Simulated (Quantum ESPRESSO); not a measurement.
# Magnetic state of GdRh2 from several starts, part 2 of 2

A self-consistent run ends on one state, which hangs on the start. Several orders of GdRh2 are started in Quantum ESPRESSO and their energies compared.

Quantum ESPRESSO 7.5; PBE with U = 6 eV on Gd f (atomic projectors); plane waves with SSSP 1.3 efficiency PBE potentials, no spin-orbit coupling.

So far, absolute magnetization (μB): step 2 (run 1 (ferro ++)) 15.1.

## Step 3: Start 2: antiferro +−

File pw.in:

```
&CONTROL
  calculation = 'scf'
  prefix = 'pwscf'
  outdir = './tmp'
  pseudo_dir = './pseudo'
  disk_io = 'nowf'
/
&SYSTEM
  ibrav = 0
  celldm(1) = 8
  nat = 6
  ntyp = 3
  ecutwfc = 60
  ecutrho = 400
  nbnd = 65
  occupations = 'smearing'
  smearing = 'fd'
  degauss = 0.00367493
  nspin = 2
  starting_magnetization(1) = 0.3889
  starting_magnetization(2) = -0.3889
  starting_magnetization(3) = 0
/
&ELECTRONS
  conv_thr = 1.2d-08
  electron_maxstep = 150
  mixing_beta = 0.3
/
ATOMIC_SPECIES
Gd1   157.2500 Gd.paw.z_18.atompaw.wentzcovitch.v1.2.upf
Gd2   157.2500 Gd.paw.z_18.atompaw.wentzcovitch.v1.2.upf
Rh    102.9055 Rh_ONCV_PBE-1.0.oncvpsp.upf
CELL_PARAMETERS alat
   0.0000000000000    0.8895104525038    0.8895104525038
   0.8895104525038    0.0000000000000    0.8895104525038
   0.8895104525038    0.8895104525038    0.0000000000000
ATOMIC_POSITIONS crystal
Gd1     0.7500000000    0.7500000000    0.7500000000
Gd2     0.5000000000    0.5000000000    0.5000000000
Rh      0.1250000000    0.1250000000    0.6250000000
Rh      0.1250000000    0.6250000000    0.1250000000
Rh      0.1250000000    0.1250000000    0.1250000000
Rh      0.6250000000    0.1250000000    0.1250000000
K_POINTS automatic
8 8 8 0 0 0
HUBBARD {atomic}
U Gd1-4f 6.0000
U Gd2-4f 6.0000
```

Launch:

```console
$ OMP_NUM_THREADS=1 mpirun -n 4 pw.x -nk 4 -in pw.in > pw.out
```

Log:

```text
[banner, memory and clock lines left out]
Program PWSCF v.7.5 starts

     file Gd.paw.z_18.atompaw.wentzcovitch.v1.2.upf: wavefunction(s)  6S 0P 5D 0D 4F 0F renormalized
     file Gd.paw.z_18.atompaw.wentzcovitch.v1.2.upf: wavefunction(s)  6S 0P 5D 0D 4F 0F renormalized
     Message from routine setup:
     using ibrav=0 with symmetry is DISCOURAGED, use correct ibrav instead

     bravais-lattice index     =            0
     lattice parameter (alat)  =       8.0000  a.u.
     unit-cell volume          =     720.6977 (a.u.)^3
     number of atoms/cell      =            6
     number of atomic types    =            3
     number of electrons       =       104.00
     number of Kohn-Sham states=           65
     kinetic-energy cutoff     =      60.0000  Ry
     charge density cutoff     =     400.0000  Ry
     scf convergence threshold =      1.2E-08
     mixing beta               =       0.3000
     number of iterations used =            8  plain     mixing
     Exchange-correlation= PBE
                           (   1   4   3   4   0   0   0)
     Hubbard projectors: atomic
     Hubbard parameters of DFT+U (Dudarev formulation) in eV:
     U(Gd1-4f) =  6.0000
     U(Gd2-4f) =  6.0000

     Internal variables: lda_plus_u =T, lda_plus_u_kind = 0

     Internal variables: orbital_resolved =F, hub_pot_fix =F, apply_U = F

     celldm(1)=   8.000000  celldm(2)=   0.000000  celldm(3)=   0.000000
     celldm(4)=   0.000000  celldm(5)=   0.000000  celldm(6)=   0.000000

     crystal axes: (cart. coord. in units of alat)
               a(1) = (   0.000000   0.889510   0.889510 )
               a(2) = (   0.889510   0.000000   0.889510 )
               a(3) = (   0.889510   0.889510   0.000000 )

     reciprocal axes: (cart. coord. in units 2 pi/alat)
               b(1) = ( -0.562107  0.562107  0.562107 )
               b(2) = (  0.562107 -0.562107  0.562107 )
               b(3) = (  0.562107  0.562107 -0.562107 )

     PseudoPot. # 1 for Gd read from file:
     Gd.paw.z_18.atompaw.wentzcovitch.v1.2.upf
     Pseudo is Projector augmented-wave + core cor, Zval = 18.0

     PseudoPot. # 2 for Gd read from file:
     Gd.paw.z_18.atompaw.wentzcovitch.v1.2.upf
     Pseudo is Projector augmented-wave + core cor, Zval = 18.0

     PseudoPot. # 3 for Rh read from file:
     Rh_ONCV_PBE-1.0.oncvpsp.upf
     Pseudo is Norm-conserving, Zval = 17.0

     atomic species   valence    mass     pseudopotential
     Gd1              18.00   157.25000     Gd( 1.00)
     Gd2              18.00   157.25000     Gd( 1.00)
     Rh               17.00   102.90550     Rh( 1.00)

     Starting magnetic structure
     atomic species   magnetization
     Gd1             0.389
     Gd2            -0.389
     Rh              0.000

     24 Sym. Ops. (no inversion) found

   Cartesian axes

     site n.     atom                  positions (alat units)
         1        Gd1    tau(   1) = (   1.3342657   1.3342657   1.3342657  )
         2        Gd2    tau(   2) = (   0.8895105   0.8895105   0.8895105  )
         3        Rh     tau(   3) = (   0.6671328   0.6671328   0.2223776  )
         4        Rh     tau(   4) = (   0.6671328   0.2223776   0.6671328  )
         5        Rh     tau(   5) = (   0.2223776   0.2223776   0.2223776  )
         6        Rh     tau(   6) = (   0.2223776   0.6671328   0.6671328  )

     number of k points=    29  Fermi-Dirac smearing, width (Ry)=  0.0037
                       cart. coord. in units 2pi/alat
        k(    1) = (   0.0000000   0.0000000   0.0000000), wk =   0.0019531
        k(    2) = (   0.0702634   0.0702634  -0.0702634), wk =   0.0156250
        k(    3) = (   0.1405267   0.1405267  -0.1405267), wk =   0.0156250
        k(    4) = (   0.2107901   0.2107901  -0.2107901), wk =   0.0156250
        k(    5) = (  -0.2810535  -0.2810535   0.2810535), wk =   0.0078125
        [... 24 further k-points ...]

     Dense  grid:    97541 G-vectors     FFT dimensions: (  72,  72,  72)

     Smooth grid:    45143 G-vectors     FFT dimensions: (  50,  50,  50)

     Generating pointlists ...
     new r_m :   0.3042 (alat units)  2.4339 (a.u.) for type    1
     new r_m :   0.3042 (alat units)  2.4339 (a.u.) for type    2
     new r_m :   0.2595 (alat units)  2.0756 (a.u.) for type    3

     Initial potential from superposition of free atoms

     starting charge     103.9879, renormalised to     104.0000

     STARTING HUBBARD OCCUPATIONS:

     =================== HUBBARD OCCUPATIONS ===================
     ------------------------ ATOM    1 ------------------------
     Tr[ns(  1)] (up, down, total) =   7.00000  0.00000  7.00000
     Atomic magnetic moment for atom   1 =   7.00000
     [... lines left out ...]
     ------------------------ ATOM    2 ------------------------
     Tr[ns(  2)] (up, down, total) =   0.00000  7.00000  7.00000
     Atomic magnetic moment for atom   2 =  -7.00000
     [... lines left out ...]
     Number of occupied Hubbard levels =   14.0000

     Atomic wfc used for Hubbard projectors are NOT orthogonalized

     Starting wfcs are  104 randomized atomic wfcs
     Checking if some PAW data can be deallocated...

     Self-consistent Calculation

     iteration #  1     ecut=    60.00 Ry     beta= 0.30
     Davidson diagonalization with overlap
     ethr =  1.00E-02,  avg # of iterations =  2.4

     =================== HUBBARD OCCUPATIONS ===================
     ------------------------ ATOM    1 ------------------------
     Tr[ns(  1)] (up, down, total) =   6.99615  0.02488  7.02103
     Atomic magnetic moment for atom   1 =   6.97127
     [... lines left out ...]
     ------------------------ ATOM    2 ------------------------
     Tr[ns(  2)] (up, down, total) =   0.02392  6.99537  7.01929
     Atomic magnetic moment for atom   2 =  -6.97145
     [... lines left out ...]
     Number of occupied Hubbard levels =   14.0403

     total energy              =   -2235.33169592 Ry
     estimated scf accuracy    <       1.64323255 Ry

     total magnetization       =     0.01 Bohr mag/cell
     absolute magnetization    =    14.49 Bohr mag/cell

     iteration #  2     ecut=    60.00 Ry     beta= 0.30
     Davidson diagonalization with overlap
     ethr =  1.58E-03,  avg # of iterations =  3.3

     total energy              =   -2235.68814557 Ry
     estimated scf accuracy    <       1.12929870 Ry

     total magnetization       =     0.00 Bohr mag/cell
     absolute magnetization    =    15.17 Bohr mag/cell

     [... further iterations left out ...]

     iteration # 12     ecut=    60.00 Ry     beta= 0.30
     Davidson diagonalization with overlap
     ethr =  7.04E-11,  avg # of iterations =  4.0

     total energy              =   -2235.98626423 Ry
     estimated scf accuracy    <       0.00000003 Ry

     total magnetization       =    -0.00 Bohr mag/cell
     absolute magnetization    =    14.41 Bohr mag/cell

     iteration # 13     ecut=    60.00 Ry     beta= 0.30
     Davidson diagonalization with overlap
     ethr =  2.82E-11,  avg # of iterations =  4.7

     Magnetic moment per site  (integrated on atomic sphere of radius R)
     atom   1 (R=0.304)  charge= 15.8718  magn=  7.0821
     atom   2 (R=0.304)  charge= 15.8718  magn= -7.0820
     atom   3 (R=0.259)  charge= 15.1708  magn= -0.0001
     atom   4 (R=0.259)  charge= 15.1708  magn= -0.0001
     atom   5 (R=0.259)  charge= 15.1708  magn= -0.0001
     atom   6 (R=0.259)  charge= 15.1708  magn= -0.0001

     End of self-consistent calculation

     =================== HUBBARD OCCUPATIONS ===================
     ------------------------ ATOM    1 ------------------------
     Tr[ns(  1)] (up, down, total) =   7.00093  0.03820  7.03913
     Atomic magnetic moment for atom   1 =   6.96273
     [... lines left out ...]
     ------------------------ ATOM    2 ------------------------
     Tr[ns(  2)] (up, down, total) =   0.03820  7.00093  7.03913
     Atomic magnetic moment for atom   2 =  -6.96273
     [... lines left out ...]
     Number of occupied Hubbard levels =   14.0783

     [... lines left out ...]
     the Fermi energy is    19.5850 ev

!    total energy              =   -2235.98626425 Ry
     estimated scf accuracy    <          6.8E-09 Ry
     smearing contrib. (-TS)   =      -0.00164613 Ry
     internal energy E=F+TS    =   -2235.98461811 Ry

     The total energy is F=E-TS. E is the sum of the following terms:
     one-electron contribution =    -390.90230718 Ry
     hartree contribution      =     268.00729635 Ry
     xc contribution           =    -135.41614606 Ry
     ewald contribution        =   -1046.47268408 Ry
     Hubbard energy            =       0.01634114 Ry
     one-center paw contrib.   =    -931.21711828 Ry

     total magnetization       =    -0.00 Bohr mag/cell
     absolute magnetization    =    14.41 Bohr mag/cell

     convergence has been achieved in  13 iterations
```

Run time: 3.6 min. Hardware: 4 MPI ranks of Arm Neoverse V2, shared host; peak memory 1.8 GiB.

Spin moment in the atom's sphere by atom:

| atom | spin moment in the atom's sphere (μB) |
| --- | --- |
| Gd1 | 7.08 |
| Gd2 | -7.08 |
| Rh3 | 0.00 |
| Rh4 | 0.00 |
| Rh5 | 0.00 |
| Rh6 | 0.00 |

This step gave:

| Quantity | Value |
| --- | --- |
| smearing term TS | 0.02240 eV |
| magnetization | 0 μB |
| absolute magnetization | 14.41 μB |
| final state | antiferromagnetic |

## Step 4: Run 3 (no spin polarisation)

File pw.in:

```
&CONTROL
  calculation = 'scf'
  prefix = 'pwscf'
  outdir = './tmp'
  pseudo_dir = './pseudo'
  disk_io = 'nowf'
/
&SYSTEM
  ibrav = 0
  celldm(1) = 8
  nat = 6
  ntyp = 2
  ecutwfc = 60
  ecutrho = 400
  nbnd = 65
  occupations = 'smearing'
  smearing = 'fd'
  degauss = 0.00367493
/
&ELECTRONS
  conv_thr = 1.2d-08
  electron_maxstep = 150
  mixing_beta = 0.3
/
ATOMIC_SPECIES
Gd    157.2500 Gd.paw.z_18.atompaw.wentzcovitch.v1.2.upf
Rh    102.9055 Rh_ONCV_PBE-1.0.oncvpsp.upf
CELL_PARAMETERS alat
   0.0000000000000    0.8895104525038    0.8895104525038
   0.8895104525038    0.0000000000000    0.8895104525038
   0.8895104525038    0.8895104525038    0.0000000000000
ATOMIC_POSITIONS crystal
Gd      0.7500000000    0.7500000000    0.7500000000
Gd      0.5000000000    0.5000000000    0.5000000000
Rh      0.1250000000    0.1250000000    0.6250000000
Rh      0.1250000000    0.6250000000    0.1250000000
Rh      0.1250000000    0.1250000000    0.1250000000
Rh      0.6250000000    0.1250000000    0.1250000000
K_POINTS automatic
8 8 8 0 0 0
HUBBARD {atomic}
U Gd-4f 6.0000
```

Log:

```text
     [... lines left out ...]
Program PWSCF v.7.5 starts
     [... lines left out ...]
     number of atoms/cell      =            6
     [... lines left out ...]
     number of electrons       =       104.00
     number of Kohn-Sham states=           65
     kinetic-energy cutoff     =      60.0000  Ry
     charge density cutoff     =     400.0000  Ry
     scf convergence threshold =      1.2E-08
     [... lines left out ...]
     48 Sym. Ops., with inversion, found (24 have fractional translation)
     [... lines left out ...]
     number of k points=    29  Fermi-Dirac smearing, width (Ry)=  0.0037
     [... lines left out ...]
     iteration # 17     ecut=    60.00 Ry     beta= 0.30
     [... lines left out ...]
     Tr[ns(  1)] =   7.54609
     [... lines left out ...]
     Tr[ns(  2)] =   7.54609
     [... lines left out ...]
     the Fermi energy is    19.2505 ev
!    total energy              =   -2233.55500248 Ry
     estimated scf accuracy    <       0.00000001 Ry
     smearing contrib. (-TS)   =      -0.03948067 Ry
     [... lines left out ...]
     convergence has been achieved in  17 iterations
```

It took 2.5 min on 4 MPI ranks; peak memory 1.2 GiB; 9.9 min of CPU time.

Numbers from this step:

- smearing term TS: 0.5372 eV
- final state: non-magnetic (no spin polarisation)

## Step 5: Energies of the orders

An order is kept where moments of 0.15 μB or more survive with the typed signs; meshes match where a doubled cell samples the same k points as the first cell.

Orders:

| start | final state | typed order kept | energy over the lowest (meV a seeded atom) | largest site moment (μB) | net moment (μB a cell of the first run) | mesh matched | CPU time (s) |
| --- | --- | --- | --- | --- | --- | --- | --- |
| ferro ++ | ferromagnetic | yes | 0 | 7.121 | 14.04 | yes | 973.9 |
| antiferro +- | antiferromagnetic | yes | 13.07 | 7.082 | 0 | yes | 868.4 |
| no spin polarisation | non-magnetic | - | 16553 | 0 | 0 | yes | 591.1 |

## Step 6: Occupations of the corrected shells in the lowest state

Occupations of the Hubbard shells:

| block | type | shell | spin | electrons | occupation numbers |
| --- | --- | --- | --- | --- | --- |
| 1 | Gd | 4f | up | 7.001 | 1.000 1.000 1.000 1.000 1.000 1.000 1.000 |
| 1 | Gd | 4f | down | 0.0377 | 0.003 0.006 0.006 0.006 0.006 0.006 0.006 |
| 2 | Gd | 4f | up | 7.001 | 1.000 1.000 1.000 1.000 1.000 1.000 1.000 |
| 2 | Gd | 4f | down | 0.0377 | 0.003 0.006 0.006 0.006 0.006 0.006 0.006 |

## Step 7: Results

| Item | Value |
| --- | --- |
| lowest state found | ferromagnetic (from ferro ++) |
| largest site moment | 7.12 μB |
| next state with moments | antiferromagnetic, 13.1 meV a seeded atom higher |
| state without moments (under the same U) | 16553 meV a seeded atom higher |

Under a U the spinless run pays the Hubbard penalty of a partly filled shell, so its energy overstates what forming the moments gains. This is the lowest of 3 collinear or spinless starts, no proof of the ground state. The 4f shell is half filled, so the spin-only picture is fair. In another run degenerate orbitals of a corrected shell are partly filled, so under the U its energy may be too high.

[Logs and program files are shortened in this print: banners, set-up blocks, solver, clock and traceback lines can be left out without a mark of their own.]

[Logs are printed without paths, hosts, clocks, repeated set-up lines and the standing remarks that a program may print on its own settings, such as how far it seeks lower states.]

[Hosts, paths, dates, database ids (printed as entryN), source tags and the programs' standing remarks are cut or masked in the printed files.]

[Where a cell is said to come from a database of computed structures, the database is the Materials Project.]
